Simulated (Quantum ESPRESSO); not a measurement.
# Angle-resolved view of trilayer ABC graphene, part 7 of 7

Aim: the bands that angle-resolved photoemission would see on trilayer ABC graphene, and the vacuum level.

What experiments report for this system:
- Work function, 3 ML region: 4.45 eV (threshold X-PEEM, erfc fit, Schottky corrected; furnace (CCS) grown on 6H-SiC(000-1), 3 ML region; local micron-scale region on SiC; graphene electron-doped by interface charge transfer; Schottky-corrected threshold). “Microscopic correlation between chemical and electronic states in epitaxial graphene on SiC(000-1)”, 2011, arxiv:1104.1359.

Quantum ESPRESSO 7.5; DFT, PBEsol, plane waves, ultrasoft GBRV pseudopotentials, scalar-relativistic.

So far, work function, upper face (eV): step 5 (planar potential and vacuum level) 4.34.

## (9) Other settings: self-consistent run: smearing = "mv" and degauss = 0.00735

This step: DFT, PBEsol, plane waves, ultrasoft GBRV pseudopotentials, scalar-relativistic; changed: smearing = "mv", degauss = 0.00735 (Quantum ESPRESSO 7.5).

Some settings are changed to see whether the read-outs move.

scf.in reads:

```
&control
  calculation = 'scf'
  prefix = 'pes'
  outdir = './tmp'
  pseudo_dir = './pp'
  tprnfor = .true.
/
&system
  ibrav = 0
  nat = 6
  ntyp = 1
  ecutwfc = 40.0
  ecutrho = 200.0
  occupations = 'smearing'
  nbnd = 20
  smearing = 'mv'
  degauss = 0.00735
/
&electrons
  conv_thr = 6e-09
  mixing_beta = 0.3
  electron_maxstep = 120
  mixing_mode = 'local-TF'
/
ATOMIC_SPECIES
C 12.0110 c_pbesol_v1.2.uspp.F.UPF
CELL_PARAMETERS angstrom
 2.456057480 0.000000000 0.000000000
 -1.228028740 2.127007180 0.000000000
 0.000000000 0.000000000 21.747576000
ATOMIC_POSITIONS crystal
C 0.000000000 0.000000000 0.653904770
C 0.333333330 0.666666670 0.653880400
C 0.333333330 0.666666670 0.500026090
C 0.666666670 0.333333330 0.499973910
C 0.666666670 0.333333330 0.346119600
C 0.000000000 0.000000000 0.346095230
K_POINTS automatic
18 18 1 0 0 0
```

On the command line:

```sh
> OMP_NUM_THREADS=1 mpirun -n 8 pw.x -nk 8 -in scf.in > scf.out
```

What it wrote:

```text
[banner, memory and clock lines left out]
Program PWSCF v.7.5 starts

          URL

     Message from routine setup:
     using ibrav=0 with symmetry is DISCOURAGED, use correct ibrav instead

     G-vector sticks info

     bravais-lattice index     =            0
     lattice parameter (alat)  =       4.6413  a.u.
     unit-cell volume          =     766.6814 (a.u.)^3
     number of atoms/cell      =            6
     number of atomic types    =            1
     number of electrons       =        24.00
     number of Kohn-Sham states=           20
     kinetic-energy cutoff     =      40.0000  Ry
     charge density cutoff     =     200.0000  Ry
     scf convergence threshold =      6.0E-09
     mixing beta               =       0.3000
     number of iterations used =            8  local-TF  mixing
     Exchange-correlation= SLA  PW   PSX  PSC
                           (   1   4  10   8   0   0   0)

     celldm(1)=   4.641276  celldm(2)=   0.000000  celldm(3)=   0.000000
     celldm(4)=   0.000000  celldm(5)=   0.000000  celldm(6)=   0.000000

     crystal axes: (cart. coord. in units of alat)
               a(1) = (   1.000000   0.000000   0.000000 )
               a(2) = (  -0.500000   0.866025   0.000000 )
               a(3) = (   0.000000   0.000000   8.854669 )

     reciprocal axes: (cart. coord. in units 2 pi/alat)
               b(1) = (  1.000000  0.577351 -0.000000 )
               b(2) = (  0.000000  1.154701  0.000000 )
               b(3) = (  0.000000 -0.000000  0.112935 )

     PseudoPot. # 1 for C  read from file:
     ./pp/c_pbesol_v1.2.uspp.F.UPF
     Pseudo is Ultrasoft + core correction, Zval =  4.0
     Generated by new atomic code, or converted to UPF format
     Using radial grid of  721 points,  4 beta functions with:
                l(1) =   0
                l(2) =   0
                l(3) =   1
                l(4) =   1
     Q(r) pseudized with  8 coefficients,  rinner =    1.100   1.100   1.100

     atomic species   valence    mass     pseudopotential
     C                 4.00    12.01100     C ( 1.00)

     12 Sym. Ops., with inversion, found

   Cartesian axes

     site n.     atom                  positions (alat units)
         1        C      tau(   1) = (   0.0000000   0.0000000   5.7901103  )
         2        C      tau(   2) = (  -0.0000000   0.5773500   5.7898945  )
         3        C      tau(   3) = (  -0.0000000   0.5773500   4.4275655  )
         4        C      tau(   4) = (   0.5000000   0.2886750   4.4271035  )
         5        C      tau(   5) = (   0.5000000   0.2886750   3.0647745  )
         6        C      tau(   6) = (   0.0000000   0.0000000   3.0645587  )

     number of k points=    37  Marzari-Vanderbilt smearing, width (Ry)=  0.0073
                       cart. coord. in units 2pi/alat
        k(    1) = (   0.0000000   0.0000000   0.0000000), wk =   0.0061728
        k(    2) = (   0.0000000   0.0641501   0.0000000), wk =   0.0370370
        k(    3) = (   0.0000000   0.1283001   0.0000000), wk =   0.0370370
        k(    4) = (   0.0000000   0.1924502   0.0000000), wk =   0.0370370
        k(    5) = (   0.0000000   0.2566002   0.0000000), wk =   0.0370370
        k(    6) = (   0.0000000   0.3207503   0.0000000), wk =   0.0370370
        k(    7) = (   0.0000000   0.3849004   0.0000000), wk =   0.0370370
        k(    8) = (   0.0000000   0.4490504   0.0000000), wk =   0.0370370
        k(    9) = (   0.0000000   0.5132005   0.0000000), wk =   0.0370370
        k(   10) = (   0.0000000  -0.5773505   0.0000000), wk =   0.0185185
        k(   11) = (   0.0555556   0.0962251   0.0000000), wk =   0.0370370
        k(   12) = (   0.0555556   0.1603751   0.0000000), wk =   0.0740741
        k(   13) = (   0.0555556   0.2245252   0.0000000), wk =   0.0740741
        k(   14) = (   0.0555556   0.2886753   0.0000000), wk =   0.0740741
        k(   15) = (   0.0555556   0.3528253   0.0000000), wk =   0.0740741
        k(   16) = (   0.0555556   0.4169754   0.0000000), wk =   0.0740741
[...]
k(   30) = (   0.1666667   0.5452755   0.0000000), wk =   0.0740741
        k(   31) = (   0.2222222   0.3849004   0.0000000), wk =   0.0370370
        k(   32) = (   0.2222222   0.4490504   0.0000000), wk =   0.0740741
        k(   33) = (   0.2222222   0.5132005   0.0000000), wk =   0.0740741
        k(   34) = (   0.2222222   0.5773505   0.0000000), wk =   0.0370370
        k(   35) = (   0.2777778   0.4811254   0.0000000), wk =   0.0370370
        k(   36) = (   0.2777778   0.5452755   0.0000000), wk =   0.0740741
        k(   37) = (   0.3333333   0.5773505   0.0000000), wk =   0.0123457

     Dense  grid:    36713 G-vectors     FFT dimensions: (  24,  24, 192)

     Smooth grid:    26313 G-vectors     FFT dimensions: (  20,  20, 180)

     Initial potential from superposition of free atoms

     starting charge      23.9998, renormalised to      24.0000

     negative rho (up, down):  3.371E-04 0.000E+00
     Starting wfcs are   24 randomized atomic wfcs

     per-process dynamical memory:    30.7 Mb

     Self-consistent Calculation

     iteration #  1     ecut=    40.00 Ry     beta= 0.30
     Davidson diagonalization with overlap
     ethr =  1.00E-02,  avg # of iterations =  5.2

     negative rho (up, down):  2.621E-06 0.000E+00

     total energy              =     -69.02006018 Ry
     estimated scf accuracy    <       0.58006682 Ry

     iteration #  2     ecut=    40.00 Ry     beta= 0.30
     Davidson diagonalization with overlap
     ethr =  2.42E-03,  avg # of iterations =  1.4

     total energy              =     -68.79269446 Ry
     estimated scf accuracy    <       0.37971030 Ry

     iteration #  3     ecut=    40.00 Ry     beta= 0.30
     Davidson diagonalization with overlap
     ethr =  1.58E-03,  avg # of iterations =  3.6

     total energy              =     -68.85699096 Ry
     estimated scf accuracy    <       0.02082569 Ry

     iteration #  4     ecut=    40.00 Ry     beta= 0.30
     Davidson diagonalization with overlap
     ethr =  8.68E-05,  avg # of iterations =  6.8

     total energy              =     -68.85088873 Ry
     estimated scf accuracy    <       0.02745712 Ry

     iteration #  5     ecut=    40.00 Ry     beta= 0.30
     Davidson diagonalization with overlap
     ethr =  8.68E-05,  avg # of iterations =  4.9

     total energy              =     -68.84937507 Ry
     estimated scf accuracy    <       0.00805769 Ry

     iteration #  6     ecut=    40.00 Ry     beta= 0.30
     Davidson diagonalization with overlap
     ethr =  3.36E-05,  avg # of iterations =  6.5

[...]
ethr =  3.71E-08,  avg # of iterations =  7.6

     negative rho (up, down):  4.130E-04 0.000E+00

     total energy              =     -68.84907575 Ry
     estimated scf accuracy    <       0.00000210 Ry

     iteration # 14     ecut=    40.00 Ry     beta= 0.30
     Davidson diagonalization with overlap
     ethr =  8.74E-09,  avg # of iterations =  2.2

     negative rho (up, down):  1.665E-04 0.000E+00

     total energy              =     -68.84907350 Ry
     estimated scf accuracy    <       0.00000099 Ry

     iteration # 15     ecut=    40.00 Ry     beta= 0.30
     Davidson diagonalization with overlap
     ethr =  4.15E-09,  avg # of iterations =  4.9

     negative rho (up, down):  1.514E-04 0.000E+00

     total energy              =     -68.84907358 Ry
     estimated scf accuracy    <       0.00000007 Ry

     iteration # 16     ecut=    40.00 Ry     beta= 0.30
     Davidson diagonalization with overlap
     ethr =  2.80E-10,  avg # of iterations =  1.7

     negative rho (up, down):  1.322E-04 0.000E+00

     total energy              =     -68.84907356 Ry
     estimated scf accuracy    <       0.00000003 Ry

     iteration # 17     ecut=    40.00 Ry     beta= 0.30
     Davidson diagonalization with overlap
     ethr =  1.14E-10,  avg # of iterations =  2.0

     negative rho (up, down):  1.199E-04 0.000E+00

     total energy              =     -68.84907355 Ry
     estimated scf accuracy    <       0.00000001 Ry

     iteration # 18     ecut=    40.00 Ry     beta= 0.30
     Davidson diagonalization with overlap
     ethr =  5.08E-11,  avg # of iterations =  2.0

     negative rho (up, down):  1.184E-04 0.000E+00

     total energy              =     -68.84907355 Ry
     estimated scf accuracy    <          6.3E-09 Ry

     iteration # 19     ecut=    40.00 Ry     beta= 0.30
     Davidson diagonalization with overlap
     ethr =  2.63E-11,  avg # of iterations =  2.0

     negative rho (up, down):  1.279E-04 0.000E+00

     End of self-consistent calculation

          k = 0.0000 0.0000 0.0000 (  3311 PWs)   bands (ev):

   -18.7401 -18.6300 -18.5181  -7.4856  -6.8093  -6.0568  -2.0584  -2.0584
    -2.0523  -2.0523  -2.0454  -2.0454   4.4230   4.7063   5.3495   6.5598
     6.7371   8.9043   9.0694   9.3026

          k = 0.0000 0.0642 0.0000 (  3302 PWs)   bands (ev):

   -18.6662 -18.5566 -18.4452  -7.3957  -6.7212  -5.9708  -2.3600  -2.3512
    -2.3414  -2.2202  -2.2123  -2.2032   4.5217   4.8057   5.4486   6.6519
     6.8355   8.9957   9.1321   9.3455

          k = 0.0000 0.1283 0.0000 (  3298 PWs)   bands (ev):

   -18.4446 -18.3365 -18.2266  -7.1267  -6.4576  -5.7142  -3.1880  -3.1729
    -3.1567  -2.6476  -2.6365  -2.6240   4.8178   5.1041   5.7459   6.9284
     7.1304   9.2352   9.2710   9.4136

          k = 0.0000 0.1925 0.0000 (  3288 PWs)   bands (ev):

   -18.0765 -17.9708 -17.8634  -6.6813  -6.0217  -5.2905  -4.3770  -4.3539
    -4.3296  -3.2199  -3.2058  -3.1907   5.3106   5.6004   6.2411   7.3867
     7.6200   9.2368   9.2983   9.3928

          k = 0.0000 0.2566 0.0000 (  3294 PWs)   bands (ev):

   -17.5637 -17.4613 -17.3575  -6.0652  -5.7687  -5.7371  -5.7047  -5.4197
    -4.7069  -3.8262  -3.8103  -3.7930   5.9983   6.2915   6.9323   8.0009
     8.2859   8.7988   8.9792   9.0755

          k = 0.0000 0.3208 0.0000 (  3288 PWs)   bands (ev):

   -16.9092 -16.8111 -16.7116  -7.2481  -7.2079  -7.1668  -5.2870  -4.6631
    -4.3897  -4.3723  -4.3536  -3.9780   6.8721   7.0632   7.2706   7.4796
     7.7046   7.8394   8.7524   8.8885

          k = 0.0000 0.3849 0.0000 (  3268 PWs)   bands (ev):

   -16.1176 -16.0248 -15.9306  -8.7370  -8.6882  -8.6385  -4.8623  -4.8441
    -4.8244  -4.3664  -3.7747  -3.1318   5.5428   5.8738   6.2156   7.9329
     8.2587   8.6108   8.7217   8.8079

          k = 0.0000 0.4491 0.0000 (  3276 PWs)   bands (ev):

   -15.1977 -15.1110 -15.0232 -10.1806 -10.1241 -10.0666  -5.2159  -5.1969
    -5.1766  -3.3437  -2.8063  -2.2362   4.0094   4.3748   4.7577   8.4155
     8.5382   8.6721   9.2493   9.5740

          k = 0.0000 0.5132 0.0000 (  3272 PWs)   bands (ev):

[...]
8.4471   8.5911  10.6382  11.0116

          k = 0.0000-0.5774 0.0000 (  3292 PWs)   bands (ev):

[...]
8.4120   8.5591  12.1653  12.1788

          k = 0.0556 0.0962 0.0000 (  3301 PWs)   bands (ev):

[...]
7.0322   9.1745   9.2600   9.4434

          k = 0.0556 0.1604 0.0000 (  3297 PWs)   bands (ev):

[...]
7.4253   9.4436   9.4683   9.6599

          k = 0.0556 0.2245 0.0000 (  3292 PWs)   bands (ev):

[...]
8.0109   9.3868   9.4071   9.5175

          k = 0.0556 0.2887 0.0000 (  3296 PWs)   bands (ev):

[...]
8.1153   8.3457   8.5683   8.7877

          k = 0.0556 0.3528 0.0000 (  3272 PWs)   bands (ev):

[...]
7.7914   8.4063   9.0178   9.1626

          k = 0.0556 0.4170 0.0000 (  3282 PWs)   bands (ev):

[...]
8.7889   8.9273   9.0505   9.1236

          k = 0.0556 0.4811 0.0000 (  3289 PWs)   bands (ev):

[...]
k = 0.1667 0.5453 0.0000 (  3262 PWs)   bands (ev):

[...]
10.9503  11.1690  11.9242  12.0782

          k = 0.2222 0.3849 0.0000 (  3291 PWs)   bands (ev):

[...]
9.3976  10.0456  10.7978  11.2983

          k = 0.2222 0.4491 0.0000 (  3260 PWs)   bands (ev):

[...]
10.5604  11.1222  11.7593  11.9599

          k = 0.2222 0.5132 0.0000 (  3237 PWs)   bands (ev):

[...]
11.5762  11.7838  11.9756  12.3314

          k = 0.2222 0.5774 0.0000 (  3232 PWs)   bands (ev):

   -12.5916 -12.5546 -12.5147 -11.6903 -11.6642 -11.6437  -8.4028  -8.3637
    -8.3234  -0.6726  -0.4399  -0.1637   2.0655   2.1365   2.1581  11.7159
    11.8110  11.9101  12.3630  12.6591

          k = 0.2778 0.4811 0.0000 (  3247 PWs)   bands (ev):

   -13.4411 -13.3676 -13.2931 -10.3601 -10.3302 -10.2993  -8.8507  -8.8281
    -8.8072  -1.3355  -0.8863  -0.4188   2.4819   2.7143   2.9420  11.3802
    11.4468  11.6481  11.8089  12.9244

          k = 0.2778 0.5453 0.0000 (  3229 PWs)   bands (ev):

   -12.4729 -12.4131 -12.3530 -11.1976 -11.1601 -11.1209  -9.2964  -9.2660
    -9.2342  -0.3418  -0.0150   0.3185   1.6314   1.8201   2.0178  11.4113
    11.4940  11.5746  12.8390  13.4235

          k = 0.3333 0.5774 0.0000 (  3213 PWs)   bands (ev):

   -11.6708 -11.6708 -11.6198 -11.6185 -11.5722 -11.5722  -9.7421  -9.7421
    -9.7416   0.5722   0.5722   0.9111   0.9295   1.2670   1.2670  11.2684
    11.3598  11.3598  13.6019  13.6452

     the Fermi energy is     0.9341 ev

!    total energy              =     -68.84907354 Ry
     estimated scf accuracy    <          1.7E-09 Ry
     smearing contrib. (-TS)   =      -0.00002917 Ry
     internal energy E=F+TS    =     -68.84904436 Ry

     The total energy is F=E-TS. E is the sum of the following terms:
     one-electron contribution =    -849.09330471 Ry
     hartree contribution      =     431.03433701 Ry
     xc contribution           =     -21.66640997 Ry
     ewald contribution        =     370.87633330 Ry

     convergence has been achieved in  19 iterations

     negative rho (up, down):  1.279E-04 0.000E+00

     Forces acting on atoms (cartesian axes, Ry/au):

     atom    1 type  1   force =     0.00000000   -0.00000000    0.00092025
     atom    2 type  1   force =     0.00000000    0.00000000    0.00089341
     atom    3 type  1   force =     0.00000000   -0.00000000   -0.00001656
     atom    4 type  1   force =     0.00000000    0.00000000    0.00001656
     atom    5 type  1   force =     0.00000000   -0.00000000   -0.00089341
     atom    6 type  1   force =     0.00000000   -0.00000000   -0.00092025

     Total force =     0.001814     Total SCF correction =     0.000074

     XML data file, charge density, pseudopotentials, collected wavefunctions

                                        0.00s GPU  (     528 calls)
```

Wall time 11 s (8 MPI ranks of Arm Neoverse V2, shared host).

This step gave:

* free energy: -936.7394 eV
* Fermi energy: 0.9341 eV

Against step 4 (now occupations mv and smearing width 0.1 eV), the free energy moves by +0.1 meV an atom.

## (10) Other settings: planar potential: smearing = "mv" and degauss = 0.00735

pp.x writes the bare plus Hartree potential and average.x takes its planar mean, whose flat part in the vacuum is the vacuum level.

pp.in reads:

```
&inputpp
  prefix = 'pes'
  outdir = './tmp'
  filplot = 'v.dat'
  plot_num = 11
/
```

average.in reads:

```
1
v.dat
1.0
400
3
3.779
```

On the command line:

```sh
> OMP_NUM_THREADS=1 pp.x -in pp.in > pp.out
> OMP_NUM_THREADS=1 average.x < average.in > average.out
```

What it wrote:

```text
[banner, memory and clock lines left out]
Program POST-PROC v.7.5 starts

          URL

     ./tmp/pes.save/

     IMPORTANT: XC functional enforced from input :
     Exchange-correlation= PBESOL
                           (   1   4  10   8   0   0   0)
     Any further DFT definition will be discarded
     Please, verify this is what you really want

     G-vector sticks info

     negative rho (up, down):  1.279E-04 0.000E+00

     Calling punch_plot, plot_num =  11
     Writing data to file  v.dat
     Message from routine chdens:
     namelist plot not found or invalid, exiting
```

The job ended after 1.2 s (1 MPI rank).

Numbers from this step:

```
work function, upper face : 4.322 eV
work function, lower face : 4.322 eV
```

From the Fermi level. Table of planar mean, electrostatic potential by z:

```tsv
z (Å)	planar mean, electrostatic potential (eV)
0.0	4.32
0.5	4.32
1.0	4.32
1.5	4.32
2.0	4.32
2.5	4.32
3.0	4.32
3.5	4.32
4.0	4.32
4.5	4.32
5.0	4.31
5.5	4.26
6.0	3.95
6.5	2.14
7.0	-7.90
7.5	-28.8
8.0	-10.3
8.5	1.70
9.0	3.82
9.5	3.66
10.0	0.635
10.5	-15.4
11.0	-26.9
11.5	-4.33
12.0	2.79
12.5	3.94
13.0	3.22
13.5	-1.94
14.0	-23.3
14.5	-20.4
15.0	-0.799
15.5	3.43
16.0	4.17
16.5	4.30
17.0	4.32
17.5	4.32
18.0	4.32
18.5	4.32
19.0	4.32
19.5	4.32
20.0	4.32
20.5	4.32
21.0	4.32
21.5	4.32
```

Between step 5 and this run (occupations mv and smearing width 0.1 eV) the value for the work function, upper face moves from 4.34 eV to 4.32 eV.

## (11) Summary of results

```
work function : 4.34 eV
```

In words: The Fermi level of trilayer ABC graphene lies 4.34 eV below the vacuum. No difference from the measured values is worked out, since they weren't matched one to one with these outputs. The in-plane lattice is the parent's, not this functional's own. Small or evenly spaced maxima in the DOS and spectra can be ripples of the k-mesh.

[Logs are printed without paths, hosts, clocks, repeated set-up lines and the standing remarks that a program may print on its own settings, such as how far it seeks lower states.]

[Hosts, paths, dates, database ids (printed as entryN), source tags and the programs' standing remarks are cut or masked in the printed files.]

[Maps of the electrostatic potential energy from the unnamed code leave out the sawtooth potential of an applied field or a dipole correction, so their vacuum need not be flat; work functions include it.]
